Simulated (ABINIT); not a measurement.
**BaF2 (Frankdicksonite): G0W0 with and without spin-orbit coupling**

Wanted: the effect of spin-orbit coupling on the quasiparticle gap of BaF2 (Frankdicksonite).

Program: ABINIT 10.8.3. Level of theory: PBE and many-body steps on it, plane waves. Results are calculated unless marked as measured.

**1. The structure**

It takes space group Fm-3m (No. 225, cubic). Conventional cell: a = 6.200 Å, b = 6.200 Å, c = 6.200 Å, α = 90.00°, β = 90.00°, γ = 90.00°. Ba has 8 F at 2.68 Å nearest. Nearest to F lie 4 Ba at 2.68 Å. Farther neighbours and most contacts between anions are not listed.

The cell and positions come from the Crystallography Open Database and are kept as given unless a step says otherwise. Spin-orbit coupling is left out unless a step names it.

**2. Empty states on the mesh, 4×4×4 mesh, 56 bands**

This step: ABINIT 10.8.3; DFT, PBE, plane waves, norm-conserving pseudopotentials.

The sums over transitions need many empty states on a uniform mesh; this step solves for them.

run.abi

```
acell 3*1.0 Angstrom
rprim 
  0.000000000000 3.100050000000 3.100050000000
  3.100050000000 0.000000000000 3.100050000000
  3.100050000000 3.100050000000 0.000000000000
ntypat 2
znucl 56 9
natom 3
typat 1 2 2
xred 
  0.000000000000 0.000000000000 0.000000000000
  0.250000000000 0.250000000000 0.250000000000
  0.750000000000 0.750000000000 0.750000000000
pp_dirpath "pseudos"
pseudos "Ba.upf, F.upf"
ecut 36
ngkpt 4 4 4
nshiftk 1
shiftk 0 0 0
kptopt 1
chksymbreak 0
iscf -2
irdden 1
istwfk *1
nband 56
nbdbuf 4
tolwfr 1e-09
nstep 60
prtvol 0
indata_prefix "in"
outdata_prefix "out"
tmpdata_prefix "tmp"
```

On the command line:

```console
OMP_NUM_THREADS=1 mpirun -n 4 abinit run.abi > log
```

Numbers of over 12 decimals in the logs are rounded to 6 here.

Log:

```text
.Version 10.8.3 of ABINIT. v10.8.2 released Aug 2026.

 Symmetries : space group Fm -3 m (#225); Bravais cF (face-center cubic)
[... echo of the input left out ...]
== DATASET  1 ==================================================================
-   mpi_nproc: 4, omp_nthreads: 1 (-1 if OMP is not activated)

--- !DatasetInfo
iteration_state: {dtset: 1, }
dimensions: {natom: 3, nkpt: 8, mband: 56, nsppol: 1, nspinor: 1, nspden: 1, mpw: 4184, }
cutoff_energies: {ecut:  36.0, pawecutdg:  -1.0, }
[...]
1.32959    1.32959    1.39578    1.39822    1.41841    1.41841    1.46870    1.46870
   1.46870    1.46916    1.46916    1.46916    1.49414    1.49414    1.49414    1.56598
 prteigrs : prtvol=0 or 1, do not print more k-points.

== END DATASET(S) ==============================================================
================================================================================

 -outvars: echo values of variables after computation  --------
            nband          56
             nkpt           8
          spgroup         225
 [... the other variables as echoed above ...]

 Calculation completed.
```

It took 12 s on 4 MPI ranks of Arm Neoverse V1, shared host; peak memory 0.3 GiB.

This step gave:

| Item | Value |
| --- | --- |
| gap | 6.813 eV |
| k of the valence top | -0.25, 0.25, 0 |
| k of the conduction bottom | 0, 0, 0 |
| least direct gap | 6.898 eV |
| k points computed | 8 |
| lowest point of the top converged band, above the valence top | 39.24 eV |

On this mesh the gap is 6.813 eV.

The density comes from a self-consistent run that is not shown.

**3. Screening, 4×4×4 mesh, 52 bands, screening to 98 eV**

The RPA dielectric matrix is built and inverted for each q.

This step: RPA screening on PBE, plane waves, norm-conserving pseudopotentials.

run.abi, as its differences from that of step 2:

```diff
@@ -21,10 +21,11 @@
 chksymbreak 0
-iscf -2
-irdden 1
 istwfk *1
-nband 56
-nbdbuf 4
-tolwfr 1e-09
-nstep 60
-prtvol 0
+occopt 1
+irdwfk 1
+optdriver 3
+nband 52
+ecuteps 3.6
+inclvkb 0
+awtr 1
+symchi 1
 indata_prefix "in"
```

Log:

```text
.Version 10.8.3 of ABINIT. v10.8.2 released Aug 2026.

 Symmetries : space group Fm -3 m (#225); Bravais cF (face-center cubic)
[... echo of the input left out ...]
== DATASET  1 ==================================================================
-   mpi_nproc: 4, omp_nthreads: 1 (-1 if OMP is not activated)

--- !DatasetInfo
iteration_state: {dtset: 1, }
dimensions: {natom: 3, nkpt: 8, mband: 52, nsppol: 1, nspinor: 1, nspden: 1, mpw: 4184, }
cutoff_energies: {ecut:  36.0, pawecutdg:  -1.0, }
electrons: {nelect:   2.40000000E+01, charge:   0.00000000E+00, occopt:   1.00000000E+00, tsmear:   1.00000000E-02, }

 SCREENING: Calculation of the susceptibility and dielectric matrices

 Based on a program developped by R.W. Godby, V. Olevano, G. Onida, and L. Reining.
 Incorporated in ABINIT by V. Olevano, G.-M. Rignanese, and M. Torrent.
.Using double precision arithmetic ; gwpc =  8

[... cell and pseudopotentials left out ...]
--------------------------------------------------------------------------------

 ==== K-mesh for the wavefunctions ====
 Number of points in the irreducible wedge :     8
[... list of points left out ...]
 Together with 48 symmetry operations and time-reversal symmetry
 yields    64 points in the full Brillouin Zone.

 ==== Q-mesh for the screening function ====
 Number of points in the irreducible wedge :     8
[... list of points left out ...]
 Together with 48 symmetry operations and time-reversal symmetry
 yields    64 points in the full Brillouin Zone.

 setmesh: FFT mesh size selected  =    30x   30x   30
          total number of points  =        27000

 vcoul_init : cutoff-mode = AUXILIARY_FUNCTION
 q-points for optical limit:   1
     1)      0.000010    0.000020    0.000030

- screening: taking advantage of time-reversal symmetry
- Maximum band index for partially occupied states nbvw = 12
- Remaining bands to be divided among processors   nbcw = 40
- Number of bands treated by each node ~10

 Number of electrons calculated from density =   24.0000; Expected =   24.0000
 average of density, n =  0.059687
 r_s =    1.5874
 omega_plasma =   23.5665 [eV]

 calculating chi0 at frequencies [eV] :
  1    0.000000E+00    0.000000E+00
  2    0.000000E+00    2.356649E+01

--------------------------------------------------------------------------------
  q-point number  1        q = ( 0.000000, 0.000000, 0.000000) [r.l.u.]
--------------------------------------------------------------------------------
[... chi0 elements left out ...]
 For q-point:  0.000010 0.000020 0.000030
  dielectric constant =   2.4341
  dielectric constant without local fields =   2.6571

  Average fulfillment of the sum rule on Im[epsilon] for q-point    1 :     44.69  [%]
[... wings left out ...]
  q-point number  2        q = ( 0.250000, 0.000000, 0.000000) [r.l.u.]
--------------------------------------------------------------------------------
[... chi0 elements left out ...]
  Average fulfillment of the sum rule on Im[epsilon] for q-point    2 :     61.26  [%]

 [... 6 further q-points ...]
```

Wall time 11 s (4 MPI ranks); peak memory 0.66 GiB; 44 s of CPU time.

This step gave:

```
ε∞ with local fields, on this mesh, along the program's q direction : 2.434
the same without local fields                                       : 2.657
plasma frequency                                                    : 23.57 eV
plane waves in the screening matrix                                 : 137
```

Local fields lower ε∞ by 8 %.

**4. Scalar-relativistic**

The self-energy is evaluated for the states that the input lists, and the levels follow from it, in one-shot runs by the linearised quasiparticle equation.

This step: G0W0 on PBE, plane waves, norm-conserving pseudopotentials.

run.abi, as its differences from that of step 3:

```diff
@@ -24,8 +24,17 @@
 irdwfk 1
-optdriver 3
+optdriver 4
 nband 52
+gwcalctyp 0
+ecutsigx 36
+symsigma 1
+nkptgw 2
+kptgw 
+  -0.2500000000 0.2500000000 0.0000000000
+  0.0000000000 0.0000000000 0.0000000000
+bdgw 
+  11 14
+  10 15
 ecuteps 3.6
-inclvkb 0
-awtr 1
-symchi 1
+irdscr 1
+ppmodel 1
 indata_prefix "in"
```

Log:

```text
.Version 10.8.3 of ABINIT. v10.8.2 released Aug 2026.

 Symmetries : space group Fm -3 m (#225); Bravais cF (face-center cubic)
[... echo of the input left out ...]
== DATASET  1 ==================================================================
-   mpi_nproc: 4, omp_nthreads: 1 (-1 if OMP is not activated)

--- !DatasetInfo
iteration_state: {dtset: 1, }
dimensions: {natom: 3, nkpt: 8, mband: 52, nsppol: 1, nspinor: 1, nspden: 1, mpw: 4184, }
cutoff_energies: {ecut:  36.0, pawecutdg:  -1.0, }
electrons: {nelect:   2.40000000E+01, charge:   0.00000000E+00, occopt:   1.00000000E+00, tsmear:   1.00000000E-02, }

 SIGMA: Calculation of the GW corrections

 Based on a program developped by R.W. Godby, V. Olevano, G. Onida, and L. Reining.
 Incorporated in ABINIT by V. Olevano, G.-M. Rignanese, and M. Torrent.
.Using double precision arithmetic ; gwpc =  8

[... cell and pseudopotentials left out ...]
--------------------------------------------------------------------------------

 ==== K-mesh for the wavefunctions ====
 Number of points in the irreducible wedge :     8
[... list of points left out ...]
 Together with 48 symmetry operations and time-reversal symmetry
 yields    64 points in the full Brillouin Zone.

 ==== Q-mesh for screening function ====
 Number of points in the irreducible wedge :     8
[... list of points left out ...]
 Together with 48 symmetry operations and time-reversal symmetry
 yields    64 points in the full Brillouin Zone.

 vcoul_init : cutoff-mode = AUXILIARY_FUNCTION
 q-points for optical limit:   1
     1)      0.000010    0.000020    0.000030
 setmesh: FFT mesh size selected  =    45x   45x   45
          total number of points  =        91125

 Number of electrons calculated from density =   24.0000; Expected =   24.0000
 average of density, n =  0.059687
 r_s =    1.5874
 omega_plasma =   23.5665 [eV]

 === KS Band Gaps ===
  >>>> For spin  1
   Minimum direct gap =   6.8984 [eV], located at k-point      :   0.0000  0.0000  0.0000
   Fundamental gap    =   6.8134 [eV], Top of valence bands at :  -0.2500  0.2500  0.0000
                                       Bottom of conduction at :   0.0000  0.0000  0.0000
 SIGMA fundamental parameters:
 PLASMON POLE MODEL  1
 number of plane-waves for SigmaX                 4111
 number of plane-waves for SigmaC and W            137
 number of plane-waves for wavefunctions          4111
 number of bands                                    52
 number of independent spin polarizations            1
 number of spinorial components                      1
 number of k-points in IBZ                           8
 number of q-points in IBZ                           8
 number of symmetry operations                      48
 number of k-points in BZ                           64
 number of q-points in BZ                           64
 number of frequencies for dSigma/dE                 9
 frequency step for dSigma/dE [eV]                0.25
 number of omega for Sigma on real axis              0
 max omega for Sigma on real axis  [eV]           0.00
 zcut for avoiding poles [eV]                     0.10

 EPSILON^-1 parameters (SCR file):
 dimension of the eps^-1 matrix on file            137
 dimension of the eps^-1 matrix used               137
 number of plane-waves for wavefunctions          4111
 number of bands                                    52
 number of q-points in IBZ                           8
 number of frequencies                               2
 number of real frequencies                          1
 number of imag frequencies                          1

 matrix elements of self-energy operator (all in [eV])

 Perturbative Calculation

--- !SelfEnergy_ee
iteration_state: {dtset: 1, }
kpoint     : [  -0.250,    0.250,    0.000, ]
spin       : 1
KS_gap     :    8.222
QP_gap     :   11.104
Delta_QP_KS:    2.882
data: !SigmaeeData |
     Band     E0 <VxcDFT>   SigX SigC(E0)      Z dSigC/dE  Sig(E)    E-E0       E
       11   0.418 -21.228 -28.498   5.127   0.797  -0.255 -22.936  -1.709  -1.291
       12   0.740 -22.216 -29.571   5.310   0.794  -0.259 -23.840  -1.624  -0.884
       13   8.962  -8.755  -4.614  -2.711   0.880  -0.136  -7.496   1.259  10.220
       14   9.962 -10.410  -5.462  -2.865   0.874  -0.144  -8.589   1.821  11.783

--- !SelfEnergy_ee
iteration_state: {dtset: 1, }
kpoint     : [   0.000,    0.000,    0.000, ]
spin       : 1
KS_gap     :    6.898
QP_gap     :    9.423
Delta_QP_KS:    2.525
data: !SigmaeeData |
     Band     E0 <VxcDFT>   SigX SigC(E0)      Z dSigC/dE  Sig(E)    E-E0       E
       10   0.655 -22.026 -29.453   5.332   0.794  -0.260 -23.688  -1.662  -1.007
       11   0.655 -22.026 -29.453   5.332   0.794  -0.260 -23.688  -1.662  -1.007
       12   0.655 -22.026 -29.453   5.332   0.794  -0.260 -23.688  -1.662  -1.007
       13   7.553  -7.496  -3.707  -2.819   0.889  -0.125  -6.634   0.863   8.416
       14   9.982  -9.871  -4.780  -2.996   0.878  -0.139  -8.032   1.839  11.821
       15   9.982  -9.871  -4.780  -2.996   0.878  -0.139  -8.032   1.839  11.821

== END DATASET(S) ==============================================================
================================================================================

 -outvars: echo values of variables after computation  --------
           etotal      0.0000000000E+00
            nband          52
             nkpt           8
          spgroup         225
 [... the other variables as echoed above ...]

 Calculation completed.
```

Wall time 5.7 s (4 MPI ranks); peak memory 0.7 GiB.

This step gave:

```
G0W0 gap on the points computed              : 9.3 eV
starting gap on the mesh                     : 6.813 eV
k of the valence top                         : -0.25, 0.25, 0
k of the conduction bottom                   : 0, 0, 0
Z at the valence top                         : 0.794
Z at the conduction bottom                   : 0.889
least direct G0W0 gap on the computed points : 9.423 eV
```

The gap on the mesh goes from 6.81 eV to 9.30 eV, a correction of +2.49 eV.

**5. Empty states on the mesh, 4×4×4 mesh, 114 bands**

This step: DFT, PBE with spin-orbit coupling, plane waves, norm-conserving pseudopotentials.

run.abi, as its differences from that of step 4:

```diff
@@ -16,2 +16,3 @@
 ecut 36
+nspinor 2
 ngkpt 4 4 4
@@ -21,20 +22,10 @@
 chksymbreak 0
+iscf -2
+irdden 1
 istwfk *1
-occopt 1
-irdwfk 1
-optdriver 4
-nband 52
-gwcalctyp 0
-ecutsigx 36
-symsigma 1
-nkptgw 2
-kptgw 
-  -0.2500000000 0.2500000000 0.0000000000
-  0.0000000000 0.0000000000 0.0000000000
-bdgw 
-  11 14
-  10 15
-ecuteps 3.6
-irdscr 1
-ppmodel 1
+nband 114
+nbdbuf 10
+tolwfr 1e-09
+nstep 60
+prtvol 0
 indata_prefix "in"
```

Log:

```text
.Version 10.8.3 of ABINIT. v10.8.2 released Aug 2026.

 Symmetries : space group Fm -3 m (#225); Bravais cF (face-center cubic)
[... echo of the input left out ...]
== DATASET  1 ==================================================================
-   mpi_nproc: 4, omp_nthreads: 1 (-1 if OMP is not activated)

--- !DatasetInfo
iteration_state: {dtset: 1, }
dimensions: {natom: 3, nkpt: 8, mband: 114, nsppol: 1, nspinor: 2, nspden: 1, mpw: 4184, }
cutoff_energies: {ecut:  36.0, pawecutdg:  -1.0, }
[...]
1.46864    1.46864    1.46906    1.46906    1.46906    1.46906    1.46906    1.46906
   1.49283    1.49283    1.49470    1.49470    1.49470    1.49470    1.56534    1.56540
   1.57917    1.57918
 prteigrs : prtvol=0 or 1, do not print more k-points.

== END DATASET(S) ==============================================================
================================================================================

 -outvars: echo values of variables after computation  --------
            nband         114
             nkpt           8
          spgroup         225
 [... the other variables as echoed above ...]

 Calculation completed.
```

Wall time 66 s (4 MPI ranks); peak memory 0.44 GiB.

Numbers from this step:

- gap: 6.801 eV
- k of the valence top: -0.25, 0.25, 0
- k of the conduction bottom: 0, 0, 0
- least direct gap: 6.858 eV
- k points computed: 8
- lowest point of the top converged band, above the valence top: 39.22 eV

On this mesh the gap is 6.801 eV.

The density comes from a self-consistent run that is not shown, made with spin-orbit coupling and fully relativistic files.

**6. Screening, 4×4×4 mesh, 104 bands, screening to 98 eV**

This step: RPA screening on PBE with spin-orbit coupling, plane waves, norm-conserving pseudopotentials.

run.abi, as its differences from that of step 5:

```diff
@@ -22,10 +22,11 @@
 chksymbreak 0
-iscf -2
-irdden 1
 istwfk *1
-nband 114
-nbdbuf 10
-tolwfr 1e-09
-nstep 60
-prtvol 0
+occopt 1
+irdwfk 1
+optdriver 3
+nband 104
+ecuteps 3.6
+inclvkb 0
+awtr 1
+symchi 1
 indata_prefix "in"
```

Log:

```text
.Version 10.8.3 of ABINIT. v10.8.2 released Aug 2026.

 Symmetries : space group Fm -3 m (#225); Bravais cF (face-center cubic)
[... echo of the input left out ...]
== DATASET  1 ==================================================================
-   mpi_nproc: 4, omp_nthreads: 1 (-1 if OMP is not activated)

--- !DatasetInfo
iteration_state: {dtset: 1, }
dimensions: {natom: 3, nkpt: 8, mband: 104, nsppol: 1, nspinor: 2, nspden: 1, mpw: 4184, }
cutoff_energies: {ecut:  36.0, pawecutdg:  -1.0, }
electrons: {nelect:   2.40000000E+01, charge:   0.00000000E+00, occopt:   1.00000000E+00, tsmear:   1.00000000E-02, }

 SCREENING: Calculation of the susceptibility and dielectric matrices

 Based on a program developped by R.W. Godby, V. Olevano, G. Onida, and L. Reining.
 Incorporated in ABINIT by V. Olevano, G.-M. Rignanese, and M. Torrent.
.Using double precision arithmetic ; gwpc =  8

[... cell and pseudopotentials left out ...]
--------------------------------------------------------------------------------

 ==== K-mesh for the wavefunctions ====
 Number of points in the irreducible wedge :     8
[... list of points left out ...]
 Together with 48 symmetry operations and time-reversal symmetry
 yields    64 points in the full Brillouin Zone.

 ==== Q-mesh for the screening function ====
 Number of points in the irreducible wedge :     8
[... list of points left out ...]
 Together with 48 symmetry operations and time-reversal symmetry
 yields    64 points in the full Brillouin Zone.

 setmesh: FFT mesh size selected  =    30x   30x   30
          total number of points  =        27000

 vcoul_init : cutoff-mode = AUXILIARY_FUNCTION
 q-points for optical limit:   1
     1)      0.000010    0.000020    0.000030

- screening: taking advantage of time-reversal symmetry
- Maximum band index for partially occupied states nbvw = 24
- Remaining bands to be divided among processors   nbcw = 80
- Number of bands treated by each node ~20

 Number of electrons calculated from density =   24.0000; Expected =   24.0000
 average of density, n =  0.059687
 r_s =    1.5874
 omega_plasma =   23.5665 [eV]

 calculating chi0 at frequencies [eV] :
  1    0.000000E+00    0.000000E+00
  2    0.000000E+00    2.356649E+01

--------------------------------------------------------------------------------
  q-point number  1        q = ( 0.000000, 0.000000, 0.000000) [r.l.u.]
--------------------------------------------------------------------------------
[... chi0 elements left out ...]
 For q-point:  0.000010 0.000020 0.000030
  dielectric constant =   2.4358
  dielectric constant without local fields =   2.6587

  Average fulfillment of the sum rule on Im[epsilon] for q-point    1 :     44.71  [%]
[... wings left out ...]
  q-point number  2        q = ( 0.250000, 0.000000, 0.000000) [r.l.u.]
--------------------------------------------------------------------------------
[... chi0 elements left out ...]
  Average fulfillment of the sum rule on Im[epsilon] for q-point    2 :     61.47  [%]

 [... 6 further q-points ...]
```

The job ended after 96 s (4 MPI ranks; peak memory 1.7 GiB).

Numbers from this step:

```yaml
eps_infinity_with_local_fields_on_this_mesh_along_the_program_s_q_direction: 2.436
the_same_without_local_fields: 2.659
plasma_frequency: 23.57 eV
plane_waves_in_the_screening_matrix: 137
```

[end of part 1 of 2]

[Paths, hosts, dates, memory and timing lines, banners, echoed tables and standing remarks are left out of the program output.]

[Logs are printed without paths, hosts, clocks, repeated set-up lines and the standing remarks that a program may print on its own settings, such as how far it seeks lower states.]

[Runs of the session that timed out or met a known fault of the program may be left out.]

[Hosts, paths, dates, database ids (printed as entryN), source tags and the programs' standing remarks are cut or masked in the printed files.]

[G0W0 gaps are taken among the corrected bands and points alone; a level outside them can change the order at an edge.]

[Where the unnamed code stands beside ABINIT at settings called matched, ABINIT's density can come from a denser mesh and the files from another edition; pairs whose starting gaps differed by over 0.03 eV were left out, so agreement reads better than it is.]
